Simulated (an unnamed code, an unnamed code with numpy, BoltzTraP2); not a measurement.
# Band extrema and thermoelectric coefficients of LiCNO, part 2 of 2

Wanted: the gap, valleys, effective masses and constant-relaxation-time transport of LiCNO.

unnamed code; DFT PBEsol, scalar-relativistic, plane waves, PAW.

So far, gap on the ground-state mesh (eV): step 2 (a first look on a coarse mesh) 4.65; step 3 (relaxation) 4.69; step 4 (tighter thresholds) 4.69; step 8 (curvature at the band edges) 4.69.

**9. Transport from the interpolated bands**

Boltzmann transport with one relaxation time: doping only moves the chemical potential, and τ drops out of the Seebeck and Hall coefficients.

This step: DFT PBEsol, scalar-relativistic, plane waves, PAW (unnamed code with numpy post-processing).

Numbers from this step:

| Property | Result |
| --- | --- |
| hole density-of-states mass at 300 K | 7.36 m_e, all valleys |
| electron density-of-states mass at 300 K | 0.81 m_e, all valleys; rough where light |
| gap used | 4.686 eV |

Rigid bands, constant relaxation time; rows that the mesh does not resolve are left out; y agrees with x. Transport, by row, the first 40 of 48 rows:

```tsv
T (K)	doping (cm^-3, + holes)	mu - E_VBM (eV)	S x (uV/K)	S z (uV/K)	sigma/tau x (1/(Ω m s))	sigma/tau z (1/(Ω m s))	kappa_e/tau x (W/(m K s))	kappa_e/tau z (W/(m K s))	S² sigma/tau x (W/(m K² s))	S² sigma/tau z (W/(m K² s))	R_H, B along z (cm³/C)	Lorenz number (1e-8 V²/K²)	conductivity mass (m_e)	minority/majority carriers	mean S with tau ~ 1/DOS (uV/K)
300	-1.00e21	5.061	-33	-5.6	5.01e19	5.46e18	3.54e14	3.88e13	5.45e10	1.73e8	-0.00624	2.36	0.801	4.70e-86	-24.8
300	-3.00e20	4.872	-61.1	-44.7	1.54e19	3.14e18	1.09e14	2.06e13	5.75e10	6.29e9	-0.0208	2.35	0.748	2.40e-82	-31.6
300	-1.00e20	4.774	-108.2	-97.3	5.23e18	1.26e18	3.42e13	7.60e12	6.12e10	1.19e10	-0.0624	2.16	0.722	3.20e-80	-71.9
300	-3.00e19	4.713	-187.4	-178.5	1.59e18	4.03e17	9.57e12	2.24e12	5.58e10	1.28e10	-0.208	1.99	0.709	1.10e-78	-143.4
300	-1.00e19	4.675	-273.8	-265.4	5.31e17	1.37e17	3.08e12	7.32e11	3.98e10	9.65e9	-0.624	1.92	0.705	1.50e-77	-225.8
300	-3.00e18	4.64	-374.5	-366.2	1.59e17	4.14e16	9.12e11	2.18e11	2.24e10	5.55e9	-2.08	1.89	0.704	1.90e-76	-324.8
300	-1.00e18	4.611	-468.3	-460	5.32e16	1.38e16	3.03e11	7.23e10	1.17e10	2.93e9	-6.24	1.88	0.704	1.70e-75	-418
300	-1.00e17	4.551	-666.3	-658	5.32e15	1.38e15	3.02e10	7.22e9	2.36e9	6.00e8	-62.4	1.88	0.704	1.80e-73	-615.8
300	1.00e17	0.2203	929.2	933.4	1.38e15	6.65e14	7.14e9	3.45e9	1.19e9	5.80e8	54.5	1.73	2.48	1.80e-73	894.6
300	1.00e18	0.1607	730.8	735	1.38e16	6.65e15	7.14e10	3.45e10	7.34e9	3.59e9	5.45	1.73	2.48	1.80e-75	696.2
300	3.00e18	0.1323	636.2	640.4	4.12e16	2.00e16	2.14e11	1.03e11	1.67e10	8.19e9	1.82	1.73	2.48	2.00e-76	601.5
300	1.00e19	0.101	532.5	536.7	1.37e17	6.65e16	7.15e11	3.45e11	3.90e10	1.92e10	0.545	1.73	2.48	1.80e-77	497.9
300	3.00e19	0.0722	438.2	442.4	4.12e17	2.00e17	2.15e12	1.04e12	7.91e10	3.90e10	0.182	1.74	2.48	1.90e-78	403.6
300	1.00e20	0.0396	335.5	339.6	1.37e18	6.64e17	7.22e12	3.48e12	1.54e11	7.65e10	0.0544	1.76	2.49	1.60e-79	301.3
300	3.00e20	0.0072	244	247.7	4.06e18	1.98e18	2.21e13	1.06e13	2.42e11	1.22e11	0.0181	1.81	2.51	1.60e-80	210.6
300	1.00e21	-0.0382	151.4	153.3	1.32e19	6.54e18	7.72e13	3.73e13	3.02e11	1.54e11	0.00539	1.94	2.57	8.00e-82	120
600	-1.00e21	5.057	-61.4	-18.3	4.97e19	5.28e18	6.60e14	6.82e13	1.87e11	1.77e9	-0.00624	2.21	0.808	4.40e-43	-42.3
600	-3.00e20	4.858	-116.2	-81.8	1.53e19	2.83e18	2.04e14	2.97e13	2.07e11	1.89e10	-0.0208	2.18	0.758	6.90e-41	-68.3
600	-1.00e20	4.748	-184.7	-158.3	5.17e18	1.12e18	6.54e13	1.09e13	1.76e11	2.80e10	-0.0624	2.06	0.737	1.70e-39	-131.7
600	-3.00e19	4.665	-277.2	-253.9	1.56e18	3.56e17	1.90e13	3.31e12	1.20e11	2.30e10	-0.208	1.98	0.729	2.90e-38	-221.3
600	-1.00e19	4.601	-368.5	-346	5.22e17	1.21e17	6.26e12	1.10e12	7.09e10	1.45e10	-0.624	1.95	0.726	2.90e-37	-311.4
600	-3.00e18	4.537	-471	-448.8	1.57e17	3.65e16	1.87e12	3.31e11	3.48e10	7.35e9	-2.08	1.94	0.725	3.40e-36	-413.5
600	-1.00e18	4.48	-565.3	-543.2	5.22e16	1.22e16	6.22e11	1.10e11	1.67e10	3.59e9	-6.24	1.94	0.725	3.10e-35	-507.7
600	-1.00e17	4.36	-763.6	-741.5	5.22e15	1.22e15	6.22e10	1.10e10	3.05e9	6.70e8	-62.4	1.93	0.725	3.10e-33	-705.9
600	1.00e17	0.4904	1015	1016	1.28e15	6.30e14	1.29e10	6.44e9	1.31e9	6.51e8	54.9	1.69	2.66	3.10e-33	975.3
600	1.00e18	0.3713	816.5	817.9	1.28e16	6.30e15	1.29e11	6.44e10	8.51e9	4.21e9	5.49	1.69	2.66	3.10e-35	776.9
600	3.00e18	0.3145	721.9	723.3	3.83e16	1.89e16	3.88e11	1.93e11	1.99e10	9.88e9	1.83	1.69	2.66	3.50e-36	682.2
600	1.00e19	0.2521	618.2	619.6	1.28e17	6.30e16	1.30e12	6.44e11	4.87e10	2.42e10	0.549	1.69	2.66	3.10e-37	578.5
600	3.00e19	0.195	523.6	525	3.82e17	1.89e17	3.89e12	1.93e12	1.05e11	5.21e10	0.183	1.7	2.66	3.40e-38	484
600	1.00e20	0.1317	420.3	421.6	1.27e18	6.29e17	1.30e13	6.46e12	2.25e11	1.12e11	0.0549	1.7	2.66	3.00e-39	380.8
600	3.00e20	0.0719	326.9	328.1	3.80e18	1.88e18	3.91e13	1.95e13	4.06e11	2.02e11	0.0183	1.72	2.67	3.20e-40	287.7
600	1.00e21	-7.00e-4	227.4	228.2	1.25e19	6.20e18	1.32e14	6.64e13	6.47e11	3.23e11	0.0055	1.77	2.71	2.30e-41	189.4
900	-1.00e21	5.047	-86.4	-40.1	4.89e19	5.03e18	9.27e14	1.04e14	3.65e11	8.07e9	-0.00626	2.11	0.821	1.30e-28	-58.5
900	-3.00e20	4.833	-158.4	-111.9	1.52e19	2.48e18	2.82e14	3.47e13	3.81e11	3.11e10	-0.0208	2.03	0.773	6.80e-27	-105.2
900	-1.00e20	4.706	-237.6	-196.7	5.11e18	9.66e17	9.31e13	1.22e13	2.89e11	3.74e10	-0.0625	1.97	0.755	1.00e-25	-178
900	-3.00e19	4.596	-335	-296.5	1.54e18	3.06e17	2.76e13	3.71e12	1.73e11	2.69e10	-0.208	1.94	0.749	1.40e-24	-273.1
900	-1.00e19	4.506	-427.7	-390	5.14e17	1.04e17	9.18e12	1.24e12	9.41e10	1.58e10	-0.625	1.92	0.747	1.40e-23	-365.1
900	-3.00e18	4.411	-530.8	-493.3	1.54e17	3.13e16	2.75e12	3.73e11	4.35e10	7.61e9	-2.08	1.92	0.746	1.60e-22	-468
900	-1.00e18	4.325	-625.3	-587.8	5.15e16	1.04e16	9.17e11	1.25e11	2.01e10	3.61e9	-6.25	1.92	0.746	1.40e-21	-562.4
900	-1.00e17	4.146	-823.6	-786.2	5.15e15	1.04e15	9.16e10	1.25e10	3.49e9	6.46e8	-62.5	1.92	0.746	1.40e-19	-760.7
```

Mean of the diagonal. Table of Seebeck coefficient by p-type doping:

```tsv
p-type doping (cm^-3)	300 K (μV/K)	600 K (μV/K)	900 K (μV/K)
1.0e17	931	1015	1062
1.0e18	732	817	864
3.0e18	638	722	769
1.0e19	534	619	666
3.0e19	440	524	571
1.0e20	337	421	468
3.0e20	245	327	374
1.0e21	152	228	272
```

The density of states has structure finer than the step of the table below, so its rows give means over 0.25 eV, whole bins alone (the curve runs from -1.5 to 6.18 eV). Peaks (eV: height): -0.260: 2.79, 5.940: 4.08.

Density of states against energy, zero at the valence-band maximum; means over each step:

energy (eV), density of states (states/eV/cell) and a bar:
```
    -1.25       1.32 #############
    -1.00       1.63 ################
    -0.75       2.36 #######################
    -0.50       2.65 ##########################
    -0.25       2.51 #########################
     0.00       0.62 ######
     0.25       0.00 
     0.50       0.00 
     0.75       0.00 
     1.00       0.00 
     1.25       0.00 
     1.50       0.00 
     1.75       0.00 
     2.00       0.00 
     2.25       0.00 
     2.50       0.00 
     2.75       0.00 
     3.00       0.00 
     3.25       0.00 
     3.50       0.00 
     3.75       0.00 
     4.00       0.00 
     4.25       0.00 
     4.50       0.00 
     4.75       0.05 #
     5.00       0.17 ##
     5.25       0.22 ##
     5.50       0.61 ######
     5.75       2.22 ######################
     6.00       3.06 ##############################
```

Settings: bands on 18×18×18 points, 3248 star functions (5 a point), sums on 120×120×120; no shift of the gap.

The thermal density-of-states mass of electrons, 0.81 mₑ, agrees with 0.80 mₑ from the curvature and the valley count.

**10. The same bands in BoltzTraP2**

BoltzTraP2 reads the same dense bands, as an independent check.

This step: DFT PBEsol, scalar-relativistic, plane waves, PAW; rigid bands, constant relaxation time (BoltzTraP2 26.3.1).

Started as:

```sh
$ btp2 -vv -n 2 interpolate -m 8 -e -0.16 -E 0.16 boltztrap.boltztrap
$ btp2 -vv -n 2 integrate interpolation.bt2 300:1000:300
```

Elapsed: 6 s, on 2 threads of Arm Neoverse V2, shared host; peak memory 0.52 GiB.

Resolved: 1.6 or more steps of the interpolation mesh to the thermal or Fermi wavevector, and some 400 points in the thermal shell; interpolated between the rows of .condtens and .halltens to the stated doping; y agrees with x. Transport, by row:

```tsv
T (K)	doping (cm^-3, + holes)	mu - E_VBM (eV)	S x (uV/K)	S z (uV/K)	sigma/tau x (1/(Ω m s))	sigma/tau z (1/(Ω m s))	kappa_e/tau x (W/(m K s))	kappa_e/tau z (W/(m K s))	R_H xyz, B along z (cm³/C)	resolved by the mesh
300	-1.00e21	5.061	-32.8	-6.7	5.03e19	5.45e18	3.52e14	3.88e13	-0.00621	yes
300	-3.00e20	4.872	-60.4	-43.2	1.54e19	3.12e18	1.09e14	2.07e13	-0.0208	yes
300	-1.00e20	4.774	-108.9	-98.7	5.25e18	1.25e18	3.43e13	7.63e12	-0.0621	yes
300	-3.00e19	4.713	-188.2	-177.8	1.59e18	4.04e17	9.54e12	2.26e12	-0.207	no
300	-1.00e19	4.675	-275.1	-264.2	5.28e17	1.37e17	3.08e12	7.41e11	-0.627	yes
300	-1.00e18	4.611	-468.9	-458.7	5.27e16	1.38e16	3.05e11	7.31e10	-6.29	yes
300	1.00e18	0.161	730.4	734.4	1.37e16	6.65e15	7.12e10	3.45e10	5.45	yes
300	1.00e19	0.1013	532.2	536.3	1.37e17	6.65e16	7.17e11	3.47e11	0.545	yes
300	3.00e19	0.0724	437.9	441.9	4.10e17	2.00e17	2.16e12	1.04e12	0.181	yes
300	1.00e20	0.0399	335.3	339.2	1.36e18	6.64e17	7.24e12	3.51e12	0.0543	yes
300	3.00e20	0.0072	244	247.6	4.05e18	1.98e18	2.21e13	1.07e13	0.0181	yes
300	1.00e21	-0.0381	151.5	153.4	1.31e19	6.55e18	7.72e13	3.73e13	0.00539	yes
600	-1.00e21	5.057	-61.8	-18.6	4.97e19	5.28e18	6.59e14	6.82e13	-0.00624	yes
600	-3.00e20	4.857	-115.8	-81.4	1.53e19	2.83e18	2.05e14	2.98e13	-0.0208	yes
600	-1.00e20	4.748	-184.4	-158.3	5.18e18	1.12e18	6.53e13	1.08e13	-0.0623	yes
600	-3.00e19	4.664	-277.2	-253.7	1.56e18	3.56e17	1.89e13	3.31e12	-0.208	yes
600	-1.00e19	4.601	-368.5	-345.7	5.22e17	1.21e17	6.23e12	1.11e12	-0.624	yes
600	-1.00e18	4.479	-565.4	-542.9	5.23e16	1.22e16	6.19e11	1.11e11	-6.24	yes
600	1.00e18	0.3715	816.4	817.6	1.27e16	6.30e15	1.28e11	6.40e10	5.49	yes
600	1.00e19	0.2523	618.3	619.3	1.27e17	6.30e16	1.29e12	6.44e11	0.549	yes
600	3.00e19	0.1952	523.7	524.8	3.82e17	1.89e17	3.89e12	1.94e12	0.183	yes
600	1.00e20	0.1319	420.4	421.4	1.27e18	6.30e17	1.30e13	6.47e12	0.0549	yes
600	3.00e20	0.072	327	327.9	3.80e18	1.88e18	3.91e13	1.95e13	0.0183	yes
600	1.00e21	-6.00e-4	227.6	228	1.25e19	6.20e18	1.32e14	6.64e13	0.00551	yes
900	-1.00e21	5.047	-86.5	-40.2	4.90e19	5.03e18	9.27e14	1.04e14	-0.00626	yes
900	-3.00e20	4.833	-158.2	-111.8	1.52e19	2.48e18	2.82e14	3.47e13	-0.0208	yes
900	-1.00e20	4.705	-237.3	-196.6	5.11e18	9.66e17	9.31e13	1.22e13	-0.0624	yes
900	-3.00e19	4.596	-334.7	-296.3	1.54e18	3.06e17	2.76e13	3.71e12	-0.208	yes
900	-1.00e19	4.506	-427.5	-389.8	5.15e17	1.04e17	9.17e12	1.24e12	-0.624	yes
900	-1.00e18	4.325	-625	-587.5	5.15e16	1.04e16	9.13e11	1.23e11	-6.24	yes
900	1.00e18	0.6021	863.5	864.8	1.20e16	5.98e15	1.67e11	8.30e10	5.61	yes
900	1.00e19	0.4234	665.3	666.5	1.20e17	5.98e16	1.68e12	8.33e11	0.561	yes
900	3.00e19	0.338	570.7	571.9	3.60e17	1.79e17	5.05e12	2.50e12	0.187	yes
900	1.00e20	0.2437	467.1	468.3	1.20e18	5.97e17	1.69e13	8.34e12	0.0561	yes
900	3.00e20	0.1561	373.1	374.2	3.58e18	1.78e18	5.07e13	2.51e13	0.0187	yes
900	1.00e21	0.0541	271.4	272.6	1.18e19	5.90e18	1.69e14	8.38e13	0.00563	yes
```

Where its mesh resolves the carriers it lies within 1 µV/K of the own sums, in the mean over directions.

**11. Transport again, with the gap or the interpolation changed**

Another number of star functions tests whether the interpolation has settled.

This step: DFT PBEsol, scalar-relativistic, plane waves, PAW (unnamed code with numpy post-processing).

Numbers from this step:

```
hole density-of-states mass at 300 K     : 7.37 m_e, all valleys
electron density-of-states mass at 300 K : 0.814 m_e, all valleys; rough where light
```

Mean of the diagonal. Seebeck coefficient against n-type doping:

```tsv
n-type doping (cm^-3)	300 K (μV/K)	600 K (μV/K)	900 K (μV/K)
1.0e17	-664	-756	-811
1.0e18	-466	-558	-613
3.0e18	-372	-464	-518
1.0e19	-271	-361	-415
3.0e19	-184	-269	-322
1.0e20	-105	-176	-224
3.0e20	-55.7	-105	-143
1.0e21	-23.4	-47.1	-70.9
```

Mean of the diagonal. The Seebeck coefficient by p-type doping:

```tsv
p-type doping (cm^-3)	300 K (μV/K)	600 K (μV/K)	900 K (μV/K)
1.0e17	930	1015	1062
1.0e18	732	817	864
3.0e18	637	722	769
1.0e19	533	618	666
3.0e19	439	524	571
1.0e20	336	421	467
3.0e20	245	327	373
1.0e21	152	228	272
```

Settings: bands on 18×18×18 points, 680 star functions (1 a point), sums on 70×70×70; no shift of the gap.

For p-type 1e18 cm⁻³ at 900 K the Seebeck coefficient goes from 864 to 864 µV/K.

**12. A request that does not fit**

In this try the input is made faulty on purpose, to show what that does.

An input tried on the way.

This step: DFT PBEsol, scalar-relativistic, plane waves, PAW (unnamed code).

input.yaml reads:

```yaml
crystal:
  lattice:
    - [1.617938361, 0.9341171483, 4.7497634635]
    - [-1.617938361, 0.9341171483, 4.7497634635]
    - [0.0, -1.8682342966, 4.7497634635]
  atoms:
    - { symbol: Li, position: [0.0069068021, 0.0069068021, 0.0069068021] }
    - { symbol: C, position: [0.4970943231, 0.4970943231, 0.4970943231] }
    - { symbol: "N", position: [0.4134906014, 0.4134906014, 0.4134906014] }
    - { symbol: O, position: [0.5825082735, 0.5825082735, 0.5825082735] }
kpoints:
  mp_grid: { grid: [10, 10, 10] }
hamiltonian:
  xc: pbesol
scf:
  occupations: { method: fixed }
output:
  forces: true
  stress: true
  eigenvalues: true
phonons:
  electrical_resistivity: { temperatures: [300] }
  qmesh: [2, 2, 2]
```

Started as:

```sh
$ dft run input.yaml --threads 2 --pin off --max-ram 5120MiB --backend cpu --events-out ev --progress --plain --runs-dir out
```

Run time: 0.02 s. Hardware: 2 threads; peak memory 0.031 GiB.

The program refused the input before any cycle.

The program's message: “Error: phonons.electrical_resistivity with scf.occupations: <method: fixed | width below 1e-15 eV> — under fixed occupations no state is partly filled, and the resistivity is of the states about the F …”

The fault put into the input: a metal's resistivity asked of a crystal with a gap.

**13. What came out**

```json
{
  "gap": "4.686 eV, indirect",
  "valence-band maximum": "T",
  "conduction-band minimum": "Γ",
  "electron masses (mₑ)": "0.524, 0.524, 1.84",
  "hole masses along [100], from the top branch down (mₑ)": "4.7, 0.979",
  "hole masses along [001], from the top branch down (mₑ)": "4.46, 4.46",
  "Seebeck coefficient at 300 K, n-type 1e19 cm⁻³ (x, y, z)": "-274, -274, -265 µV/K",
  "Seebeck coefficient at 300 K, p-type 1e19 cm⁻³ (x, y, z)": "532, 532, 537 µV/K"
}
```

What this shows: LiCNO has an indirect gap of 4.69 eV at this level, from T to Γ, with conductivity masses of 0.69 mₑ (from the curvature) for electrons and 2.5 mₑ (thermal average) for holes. The conduction valley is strongly anisotropic: its heaviest mass is 3.5 times its lightest. The valence top is 2-fold degenerate, so holes have several branches whose masses depend on direction. At 1e20 cm⁻³ and 300 K the power factor over τ is larger for holes, by a factor of 2.9; equal relaxation times are assumed, which favours heavy bands. BoltzTraP2 and the finer own interpolation differ by 0 µV/K in the median over 35 shared points, 1 at most. Between 1e17 and 1e18 cm⁻³ the Seebeck coefficient of holes falls by 198 µV/K, the (k/e) ln 10 = 198 µV/K a decade of a non-degenerate gas. Semilocal functionals usually give gaps that are too small, and light masses that are too light along with them. Heavy hole masses rest on level differences of a few meV, which the changing plane-wave count disturbs at this cutoff; they can be off by a quarter.

[Launcher and loader lines and one remark on files are left out of these logs.]

[Logs are printed without paths, hosts, clocks, repeated set-up lines and the standing remarks that a program may print on its own settings, such as how far it seeks lower states.]

[Hosts, paths, dates, database ids (printed as entryN), source tags and the programs' standing remarks are cut or masked in the printed files.]
